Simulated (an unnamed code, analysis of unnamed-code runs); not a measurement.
# K2TiF6 (P-3m1): V_K, q = −1

One charge state (−1) of a vacancy in K2TiF6 (P-3m1), run in a cell of 54 host atoms with 1 K taken out.

Method: plane-wave PAW DFT, r2SCAN; relaxation and single points of a defect supercell at fixed charge in a uniform background, in the unnamed code.

### Step 1. Starting point

The cell holds 53 atoms: 11 K, 6 Ti and 36 F. Its edges and angles: a = 9.876 Å, b = 9.876 Å, c = 9.207 Å, α = 90.0°, β = 90.0°, γ = 120.0°. It derives from K2TiF6 (space group P-3m1). Nearest the centre at fractional (0.667, 0.667, 0.650): F44 at 2.79 Å, F37 at 2.79 Å, F41 at 2.79 Å, F50 at 2.87 Å, F51 at 2.87 Å, F47 at 2.87 Å, F46 at 2.87 Å, F49 at 2.87 Å. The cell carries charge −1.

Known beforehand: the electronic dielectric constant, (2.35, 2.35, 2.30), and the static one, (9.48, 9.48, 10.72), from a response run on this crystal (DFPT, PBEsol) at that run's own cell.

The cell's shortest repeat is 9.2 Å.

### Step 2. Relaxing the atoms, r2SCAN

Each atom starts 0.05 Å or so off its site in a random direction: a symmetric start keeps its symmetry, and would miss off-centre moves and Jahn–Teller distortions. Forces are taken at the zone centre alone. The cell holds 1 electron more than the neutral one, with a uniform background that keeps it neutral on the whole.

Contents of qm1.relax_smeared/input.yaml:

```yaml
crystal:
  lattice:
    - [8.55307385, 4.93811949, 0.0]
    - [-8.55307385, 4.93811949, 0.0]
    - [0.0, 0.0, 9.20712616]
  atoms:
    - { symbol: K, position: [0.0, 0.66666667, 0.35015226] }
    - { symbol: K, position: [0.33333333, 0.33333333, 0.35015226] }
    - { symbol: K, position: [0.66666667, 0.0, 0.35015226] }
    - { symbol: K, position: [0.0, 0.33333333, 0.14984774] }
    - { symbol: K, position: [0.33333333, 0.0, 0.14984774] }
    - { symbol: K, position: [0.66666667, 0.66666667, 0.14984774] }
    - { symbol: Ti, position: [0.0, 0.0, 0.0] }
    - { symbol: Ti, position: [0.33333333, 0.66666667, 0.0] }
    - { symbol: Ti, position: [0.66666667, 0.33333333, 0.0] }
    - { symbol: F, position: [0.15764019, 0.0, 0.38670694] }
    - { symbol: F, position: [0.49097353, 0.66666667, 0.38670694] }
    - { symbol: F, position: [0.82430686, 0.33333333, 0.38670694] }
    - { symbol: F, position: [0.0, 0.15764019, 0.38670694] }
    - { symbol: F, position: [0.33333333, 0.82430686, 0.38670694] }
    - { symbol: F, position: [0.66666667, 0.49097353, 0.38670694] }
    - { symbol: F, position: [0.17569314, 0.50902647, 0.38670694] }
    - { symbol: F, position: [0.50902647, 0.17569314, 0.38670694] }
    - { symbol: F, position: [0.84235981, 0.84235981, 0.38670694] }
    - { symbol: F, position: [0.15764019, 0.15764019, 0.11329306] }
    - { symbol: F, position: [0.49097353, 0.82430686, 0.11329306] }
    - { symbol: F, position: [0.82430686, 0.49097353, 0.11329306] }
    - { symbol: F, position: [0.17569314, 0.66666667, 0.11329306] }
    - { symbol: F, position: [0.50902647, 0.33333333, 0.11329306] }
    - { symbol: F, position: [0.84235981, 0.0, 0.11329306] }
    - { symbol: F, position: [0.0, 0.84235981, 0.11329306] }
    - { symbol: F, position: [0.33333333, 0.50902647, 0.11329306] }
    - { symbol: F, position: [0.66666667, 0.17569314, 0.11329306] }
    - { symbol: K, position: [0.0, 0.66666667, 0.85015226] }
    - { symbol: K, position: [0.33333333, 0.33333333, 0.85015226] }
    - { symbol: K, position: [0.66666667, 0.0, 0.85015226] }
    - { symbol: K, position: [0.0, 0.33333333, 0.64984774] }
    - { symbol: K, position: [0.33333333, 0.0, 0.64984774] }
    - { symbol: Ti, position: [0.0, 0.0, 0.5] }
    - { symbol: Ti, position: [0.33333333, 0.66666667, 0.5] }
    - { symbol: Ti, position: [0.66666667, 0.33333333, 0.5] }
    - { symbol: F, position: [0.15764019, 0.0, 0.88670694] }
    - { symbol: F, position: [0.49097353, 0.66666667, 0.88670694] }
    - { symbol: F, position: [0.82430686, 0.33333333, 0.88670694] }
    - { symbol: F, position: [0.0, 0.15764019, 0.88670694] }
    - { symbol: F, position: [0.33333333, 0.82430686, 0.88670694] }
    - { symbol: F, position: [0.66666667, 0.49097353, 0.88670694] }
    - { symbol: F, position: [0.17569314, 0.50902647, 0.88670694] }
    - { symbol: F, position: [0.50902647, 0.17569314, 0.88670694] }
    - { symbol: F, position: [0.84235981, 0.84235981, 0.88670694] }
    - { symbol: F, position: [0.15764019, 0.15764019, 0.61329306] }
    - { symbol: F, position: [0.49097353, 0.82430686, 0.61329306] }
    - { symbol: F, position: [0.82430686, 0.49097353, 0.61329306] }
    - { symbol: F, position: [0.17569314, 0.66666667, 0.61329306] }
    - { symbol: F, position: [0.50902647, 0.33333333, 0.61329306] }
    - { symbol: F, position: [0.84235981, 0.0, 0.61329306] }
    - { symbol: F, position: [0.0, 0.84235981, 0.61329306] }
    - { symbol: F, position: [0.33333333, 0.50902647, 0.61329306] }
    - { symbol: F, position: [0.66666667, 0.17569314, 0.61329306] }
  host:
    repeats: [1, 1, 2]
    atoms:
      - { symbol: K, position: [0.0, 0.66666667, 0.70030452] }
      - { symbol: K, position: [0.33333333, 0.33333333, 0.70030452] }
      # ... 25 more atoms of the perfect host
total_charge: -1
basis:
  ecutwfc: 500
  xc_grid: 2
hamiltonian:
  xc: r2scan
  pseudopotentials: { kind: paw, paw: { folder: soft_1 } }
kpoints:
  mp_grid: { grid: [1, 1, 1] }
scf:
  occupations: { method: fermi_dirac, width: 0.01 }
  max_iter: 80
output:
  forces: true
  charged_corrections:
    epsilon: [2.35, 2.35, 2.3]
    static_epsilon: [9.48, 9.48, 10.72]
    defect_position: [0.666667, 0.666667, 0.649848]
relax:
  f_tol: 0.01
  max_steps: 80
  random_displacement: { amplitude: 0.05, seed: 8944 }
checkpoint:
  write: "../qm1.relax_smeared.run"
  compress: false
  write_wavefunctions: true
  write_every: 100000
```

Launch:

```sh
> dft run input.yaml --threads 4 --pin off --max-ram 7536MiB --backend cpu --events-out ev --progress --plain --runs-dir out
```

Numbers of over 12 decimals in the logs are rounded to 6 here.

What it wrote:

```text
[... repeated set-up lines and file paths are left out, and long positions are rounded to six places ...]
Engine: dft, aarch64-unknown-linux-gnu
Pseudopotentials: kind: paw
Pseudopotential: K, paw, valence charge 9, recommended cutoff 500 eV (meta_gga), soft_1/K.paw
Pseudopotential: Ti, paw, valence charge 12, recommended cutoff 500 eV (meta_gga), soft_1/Ti.paw
Pseudopotential: F, paw, valence charge 7, recommended cutoff 500 eV (meta_gga), soft_1/F.paw
Functional definition: r2SCAN
  parameter k0 = 0.174
  parameter k1 = 0.065
  parameter a1 = 4.9479
  exchange = r2scan_x(k0 = k0, k1 = k1, a1 = a1)
  correlation = r2scan_c
Crystal: 53 atoms, lattice volume = 777.746 Å³
Basis set: ecut = 500 eV, 19761 PW (Γ), exchange–correlation on 150×150×144 points (8 copies of the dense FFT grid, shifted against one another)
Bands: 265, of which v1, the nominal top of the filled ones, is band 212 counted from 1 (211 counted from 0)
Symmetry: 1 space group operations
k-points: 1
Non-local potential: K, projectors of the file, l = 0: 3, l = 1: 2, l = 2: 2
Non-local potential: Ti, projectors of the file, l = 0: 3, l = 1: 2, l = 2: 3, l = 3: 1
Non-local potential: F, projectors of the file, l = 0: 2, l = 1: 2, l = 2: 1
PAW form: soft (Blöchl's): semilocal exchange-correlation on the pseudo side does not see the compensation charge
PAW frozen core: K, regenerated for the run's functional (the file was generated under x = pbe(κ = 0.804, μ = 0.219515), c = pbe(β = 0.066725))
PAW frozen core: Ti, regenerated for the run's functional (the file was generated under x = pbe(κ = 0.804, μ = 0.219515), c = pbe(β = 0.066725))
PAW frozen core: F, regenerated for the run's functional (the file was generated under x = pbe(κ = 0.804, μ = 0.219515), c = pbe(β = 0.066725))
PAW one-centre angular grid: K, 302 points (default); XC on 160 Gauss nodes
PAW one-centre angular grid: Ti, 590 points (default); XC on 160 Gauss nodes
PAW one-centre angular grid: F, 302 points (default); XC on 160 Gauss nodes
Initial density: superposition of atomic densities (chi_scale 0.1, normalization cell, long waves kept (reshape's long-wave potential 0.44 eV rms))
Initial wavefunctions: pseudopotential atomic-orbital guess
Functional: x = r2scan, c = r2scan; τ floored in thin density (d = 2e-4 eV/Å³)
SCF iter   1: F=—  HF=-61248.465070 eV  |F-HF|=—  |Δ(HF+E_count)|=         —  Δρ=1.15e-1  dr2=1.06e2  dr2_τ=2.16e0  ethr=3.10e-3  ⟨swp⟩=6.0  Hψ=997  notcnv=0  defer=22
preconditioner: auto → Resta (q_TF=auto, 2.466 Å⁻¹)  ε∞=4.1  [insulator: Δε(μ)=2.399 eV  Ē_g=14.302 eV  σ=0.010 eV  W_gap=1.00  n_scr=198 (ndim 8)  ℏωp=25.1 eV  f_vac=0.027  D(μ)=0.00/eV (n_scr^D=0)  ε∞_Penn≈4.1]
SCF iter   2: F=—  HF=-61229.868323 eV  |F-HF|=—  |Δ(HF+E_count)|=    1.86e1  Δρ=5.81e-2  dr2=3.11e1  dr2_τ=2.85e0  ethr=3.10e-3  ⟨swp⟩=4.0  Hψ=561  notcnv=0  defer=38
SCF iter   3: F=—  HF=-61224.084011 eV  |F-HF|=—  |Δ(HF+E_count)|=    5.78e0  Δρ=2.12e-2  dr2=7.25e0  dr2_τ=1.33e-1  ethr=3.10e-3  ⟨swp⟩=3.0  Hψ=476  notcnv=0  defer=44
SCF iter   4: F=—  HF=-61222.038522 eV  |F-HF|=—  |Δ(HF+E_count)|=    2.05e0  Δρ=1.34e-2  dr2=1.83e0  dr2_τ=9.35e-2  ethr=1.71e-3  ⟨swp⟩=3.0  Hψ=445  notcnv=0  defer=44
SCF iter   5: F=—  HF=-61221.788402 eV  |F-HF|=—  |Δ(HF+E_count)|=   2.50e-1  Δρ=6.23e-3  dr2=3.30e-1  dr2_τ=2.28e-2  ethr=4.31e-4  ⟨swp⟩=7.0  Hψ=789  notcnv=0  defer=35
SCF iter   6: F=—  HF=-61221.731897 eV  |F-HF|=—  |Δ(HF+E_count)|=   5.65e-2  Δρ=2.95e-3  dr2=8.34e-2  dr2_τ=4.35e-3  ethr=7.79e-5  ⟨swp⟩=3.0  Hψ=469  notcnv=0  defer=35
SCF iter   7: F=—  HF=-61221.722967 eV  |F-HF|=—  |Δ(HF+E_count)|=   8.93e-3  Δρ=1.46e-3  dr2=1.65e-2  dr2_τ=1.05e-3  ethr=1.97e-5  ⟨swp⟩=3.0  Hψ=468  notcnv=0  defer=35
SCF iter   8: F=—  HF=-61221.722591 eV  |F-HF|=—  |Δ(HF+E_count)|=   3.77e-4  Δρ=4.10e-4  dr2=1.71e-3  dr2_τ=9.47e-5  ethr=3.90e-6  ⟨swp⟩=3.0  Hψ=464  notcnv=0  defer=35
SCF iter   9: F=—  HF=-61221.725160 eV  |F-HF|=—  |Δ(HF+E_count)|=   2.57e-3  Δρ=3.27e-4  dr2=6.86e-4  dr2_τ=4.10e-5  ethr=4.04e-7  ⟨swp⟩=2.0  Hψ=495  notcnv=0  defer=35
SCF iter  10: F=—  HF=-61221.725377 eV  |F-HF|=—  |Δ(HF+E_count)|=   2.17e-4  Δρ=1.45e-4  dr2=2.11e-4  dr2_τ=1.06e-5  ethr=1.62e-7  ⟨swp⟩=2.0  Hψ=419  notcnv=0  defer=35
SCF iter  11: F=—  HF=-61221.725478 eV  |F-HF|=—  |Δ(HF+E_count)|=   1.00e-4  Δρ=2.91e-5  dr2=9.57e-6  dr2_τ=4.92e-7  ethr=4.99e-8  ⟨swp⟩=2.0  Hψ=381  notcnv=0  defer=35
SCF iter  12: F=—  HF=-61221.725505 eV  |F-HF|=—  |Δ(HF+E_count)|=   2.69e-5  Δρ=2.64e-5  dr2=4.80e-6  dr2_τ=2.98e-7  ethr=5.90e-10  ⟨swp⟩=4.0  Hψ=801  notcnv=0
SCF iter  13: F=-61221.725505 eV  HF=-61221.725504 eV  |F-HF|=1.84e-7  |Δ(HF+E_count)|=   1.70e-7  Δρ=5.87e-6  dr2=2.93e-7  dr2_τ=2.23e-8  ethr=5.90e-10  ⟨swp⟩=4.0  Hψ=791  notcnv=0
SCF 1 converged in 13 iterations: F = -61221.725505 eV  dr2 = 2.93e-7
  greatest PAW one-centre occupation: 1.000 electrons in one spin orbital (limit 2), on the Ti atom at site 7 (counted from 0), in its partial waves of l = 1
relax step   1: F+E_penalty+E_count = -61221.72550464 eV  Δ(F+E_penalty+E_count) = +0.000e0 eV  max|allowed force component| = 2.027e0 eV/Å  Δτ_max = 0.0000 Å  (13 SCF iters, dr2 threshold 2.50e-6 eV, accepted)
[... the SCF cycles and remarks between the steps are left out from here to the last step ...]
relax step   2: F+E_penalty+E_count = -61222.38592314 eV  Δ(F+E_penalty+E_count) = -6.604e-1 eV  max|allowed force component| = 8.259e-1 eV/Å  Δτ_max = 0.1993 Å  (7 SCF iters, dr2 threshold 1.00e-4 eV, accepted)
relax step   3: F+E_penalty+E_count = -61222.51732827 eV  Δ(F+E_penalty+E_count) = -1.314e-1 eV  max|allowed force component| = 7.527e-2 eV/Å  Δτ_max = 0.0793 Å  (7 SCF iters, dr2 threshold 4.26e-5 eV, accepted)
relax step   4: F+E_penalty+E_count = -61222.52070562 eV  Δ(F+E_penalty+E_count) = -3.377e-3 eV  max|allowed force component| = 3.856e-3 eV/Å  Δτ_max = 0.0149 Å  (7 SCF iters, dr2 threshold 3.54e-7 eV, accepted)
iter 1 solved again at ethr=7.65e-11 eV; its pass at ethr=3.10e-3 eV (dr2=3.24e-7 eV) is discarded
SCF iter   1: F=—  HF=-61222.520705 eV  |F-HF|=—  |Δ(HF+E_count)|=         —  Δρ=6.77e-6  dr2=3.25e-7  dr2_τ=2.66e-8  ethr=7.65e-11  ⟨swp⟩=1.0  Hψ=736  notcnv=0  defer=35
SCF iter   2: F=—  HF=-61222.520705 eV  |F-HF|=—  |Δ(HF+E_count)|=   1.51e-7  Δρ=3.36e-6  dr2=1.18e-7  dr2_τ=7.80e-9  ethr=7.65e-11  ⟨swp⟩=2.0  Hψ=338  notcnv=0  defer=35
SCF iter   3: F=-61222.520706 eV  HF=-61222.520706 eV  |F-HF|=9.18e-8  |Δ(HF+E_count)|=   1.25e-7  Δρ=1.91e-6  dr2=5.08e-8  dr2_τ=2.01e-9  ethr=2.36e-11  ⟨swp⟩=3.0  Hψ=680  notcnv=0
SCF 5 converged in 3 iterations: F = -61222.520706 eV  dr2 = 5.08e-8
relax step   5: F+E_penalty+E_count = -61222.52070571 eV  Δ(F+E_penalty+E_count) = -9.029e-8 eV  max|allowed force component| = 3.858e-3 eV/Å  Δτ_max = 0.0000 Å  (3 SCF iters, accepted)
NSCF: frozen V_eff on 1 k-points
the band table was solved once a step of the walk had ended and its energy, with any forces and stress, was formed, with the checks that follow a solve (1039 applications of the Hamiltonian). They found nothing against the state; [...]
iter 1 solved again at ethr=1.20e-11 eV; its pass at ethr=3.10e-3 eV (dr2=5.08e-8 eV) is discarded
SCF iter   1: F=—  HF=-61222.520706 eV  |F-HF|=—  |Δ(HF+E_count)|=         —  Δρ=1.91e-6  dr2=5.08e-8  dr2_τ=2.01e-9  ethr=1.20e-11  ⟨swp⟩=1.0  Hψ=736  notcnv=0
SCF iter   2: F=-61222.520706 eV  HF=-61222.520706 eV  |F-HF|=5.61e-8  |Δ(HF+E_count)|=   4.27e-8  Δρ=1.18e-6  dr2=2.55e-8  dr2_τ=7.26e-10  ethr=1.20e-11  ⟨swp⟩=3.0  Hψ=575  notcnv=0
SCF 6 converged in 2 iterations: F = -61222.520706 eV  dr2 = 2.55e-8
NSCF: frozen V_eff on 1 k-points
the band table was solved once a step of the walk had ended and its energy, with any forces and stress, was formed, with the checks that follow a solve (820 applications of the Hamiltonian). They found nothing against the state; [...]
SCF converged after 2 iterations
Free energy (F): -61222.520706 eV
Harris-Foulkes:  -61222.520706 eV  (|F-HF|=5.61e-8)
Internal energy: -61222.520706 eV  (E = F + TS)
E sigma→0 (E₀):  -61222.520706 eV
Fermi energy:    3.532096 eV
--- Per-component energies (eV) ---
  E_band       = -4478.210175
  E_kinetic    = 11649.000418
  E_local      = -37704.706013  (includes V_loc(G=0)·N_el)
  E_nonlocal   = 3584.990508
  E_hartree    = 14336.015971
  E_xc         = -4924.656158
  E_vxc        = -7098.178568  (∫ρ·V_xc dr)
  E_paw        = -22418.819523  (= ΣΔE_a)
  E_vpaw       = -4070.373693  (= ΣTr[D̂ρ^β])
  E_aug_tail   = 0.009985  (compensation charges beyond the density's cutoff)
  E_vtau       = 489.009961  (kinetic-family band-sum trace: ∫τ·v_τ [+ j·A + Jᵃ·Aᵃ] dr)
  E_ewald      = -25739.547018
  E_core_change = -4.808877  (= ΣΔE_core)
  E_smearing   = -0.000000  (= −TS)
  E_closure    = 0.000000  (closes the sum)
  E_deformation_potential = -12.811707  (in the stress; not in F)
  Σ components = -61222.520706   (vs F -61222.520706, Δ=0.00e0)
--- Forces (eV/Å), atoms counted from 1 ---
  atom   1  K     -0.00092294    -0.00024339     0.00144916
  atom   2  K     -0.00024273     0.00001977     0.00185973
  [... 12 atoms left out ...]
  atom  15  F     -0.00064395     0.00070797    -0.00230838
  [... 21 atoms left out ...]
  atom  37  F     -0.00073843    -0.00023607    -0.00252721
  [... 3 atoms left out ...]
  atom  41  F      0.00047207    -0.00032604    -0.00182748
  [... 2 atoms left out ...]
  atom  44  F     -0.00033740     0.00050072    -0.00254315
  [... 1 atom left out ...]
  atom  46  F      0.00151643    -0.00001568    -0.00019344
  atom  47  F     -0.00134317     0.00008966    -0.00090426
  [... 1 atom left out ...]
  atom  49  F     -0.00097894     0.00120071    -0.00118942
  atom  50  F     -0.00028622    -0.00199891    -0.00058601
  atom  51  F     -0.00084080    -0.00154975    -0.00063474
  atom  52  F      0.00062656     0.00130952    -0.00030362
  [... 1 atom left out ...]
  max |Σ_I F_I| component: 7.80e-4 eV/Å
--- Charged-cell corrections in eV (Makov–Payne, q = -1.000 e, ε = [9.480, 9.480, 10.720]) ---
  F (periodic)     = -61222.520706  (uncorrected; the corrections below are reported, never added to it)
  E_corr1          = +0.226522  (monopole, q²α_M/2ε̄L, of the cell on which ε is isotropic)
  F Makov-Payne    = -61222.294184  (F + E_corr1; no measured alignment; for a localised charge, not one spread in a band: unchecked)
  no potential alignment in this run, which stands beside a crystal: run the host's input off dft write-host-input, and read the two finished runs by dft place-levels (neither reads a slab, a wire or a sheet, whose cell leaves a vacuum)
--- Band table (eV) ---
  k-point 0: bands = ["-56.5397", "-56.5394", "-56.5392", "-56.4754", [... 257 left out ...] "13.1946", "13.1948", "13.2376", "13.3896"]
--- Relaxed structure (5 steps of the walk, 5 accepted, 0 SCFs on fresh bases) ---
  F+E_penalty+E_count = -61222.52070571 eV   max|allowed force component| = 3.858e-3 eV/Å
  atoms:
    - { symbol: K, position: [-0.002551, 0.666703, 0.355070] }
    - { symbol: K, position: [0.336100, 0.336029, 0.355037] }
    [... 12 atoms left out ...]
    - { symbol: F, position: [0.666706, 0.484409, 0.380869] }
    [... 21 atoms left out ...]
    - { symbol: F, position: [0.486363, 0.666678, 0.892197] }
    [... 3 atoms left out ...]
    - { symbol: F, position: [0.666760, 0.486267, 0.892121] }
    [... 2 atoms left out ...]
    - { symbol: F, position: [0.847200, 0.847084, 0.892162] }
    [... 1 atom left out ...]
    - { symbol: F, position: [0.485104, 0.828825, 0.610175] }
    - { symbol: F, position: [0.828866, 0.485027, 0.610363] }
    [... 1 atom left out ...]
    - { symbol: F, position: [0.504743, 0.322920, 0.610455] }
    - { symbol: F, position: [0.848597, 0.010542, 0.610332] }
    - { symbol: F, position: [0.010630, 0.848465, 0.610266] }
    - { symbol: F, position: [0.323028, 0.504672, 0.610180] }
    [... 1 atom left out ...]
```

Wall time 58 s (4 threads of Arm Neoverse V1, shared host); peak memory 1.3 GiB; 3.7 min of CPU time.

Relaxation path:

| step | energy less that of the first step (eV) | largest force component (eV/Å) |
| --- | --- | --- |
| 1 | 0.0000 | 2.0273 |
| 2 | -0.6604 | 0.8259 |
| 3 | -0.7918 | 0.0753 |
| 4 | -0.7952 | 0.0039 |
| 5 | -0.7952 | 0.0039 |

The atoms that moved most (Å, from the sites as typed, ahead of the random displacement):

| atom | dx | dy | dz | length |
| --- | --- | --- | --- | --- |
| K30 | 0.140 | -0.081 | -0.108 | 0.194 |
| K29 | 0.000 | 0.160 | -0.108 | 0.193 |
| K28 | -0.139 | -0.080 | -0.108 | 0.193 |
| F51 | 0.038 | 0.082 | -0.027 | 0.094 |
| F50 | -0.037 | 0.082 | -0.026 | 0.094 |
| F46 | -0.089 | -0.007 | -0.028 | 0.094 |
| F52 | -0.051 | -0.073 | -0.028 | 0.094 |
| F47 | 0.089 | -0.008 | -0.026 | 0.093 |

The largest force component ends at 0.0039 eV/Å, within the tolerance of 0.01 eV/Å. The energy fell by 0.80 eV, counted from the randomly displaced start.

Neighbours of the ideal centre at the end:

| atom | distance (Å) |
| --- | --- |
| F37 | 2.855 |
| F41 | 2.855 |
| F44 | 2.856 |
| F52 | 2.963 |
| F49 | 2.964 |
| F46 | 2.964 |
| F47 | 2.965 |
| F50 | 2.965 |
| F51 | 2.966 |

(Continued in part 2 of 2.)

[Logs are printed without paths, hosts, clocks, repeated set-up lines and the standing remarks that a program may print on its own settings, such as how far it seeks lower states.]

[Hosts, paths, dates, database ids (printed as entryN), source tags and the programs' standing remarks are cut or masked in the printed files.]

[A defect's name tells the site on which it was built; relaxed atoms can leave that site.]

[For some hosts the program warned that the k-mesh of the response run may be too coarse for force constants and the static dielectric constant; such warnings are not shown here.]
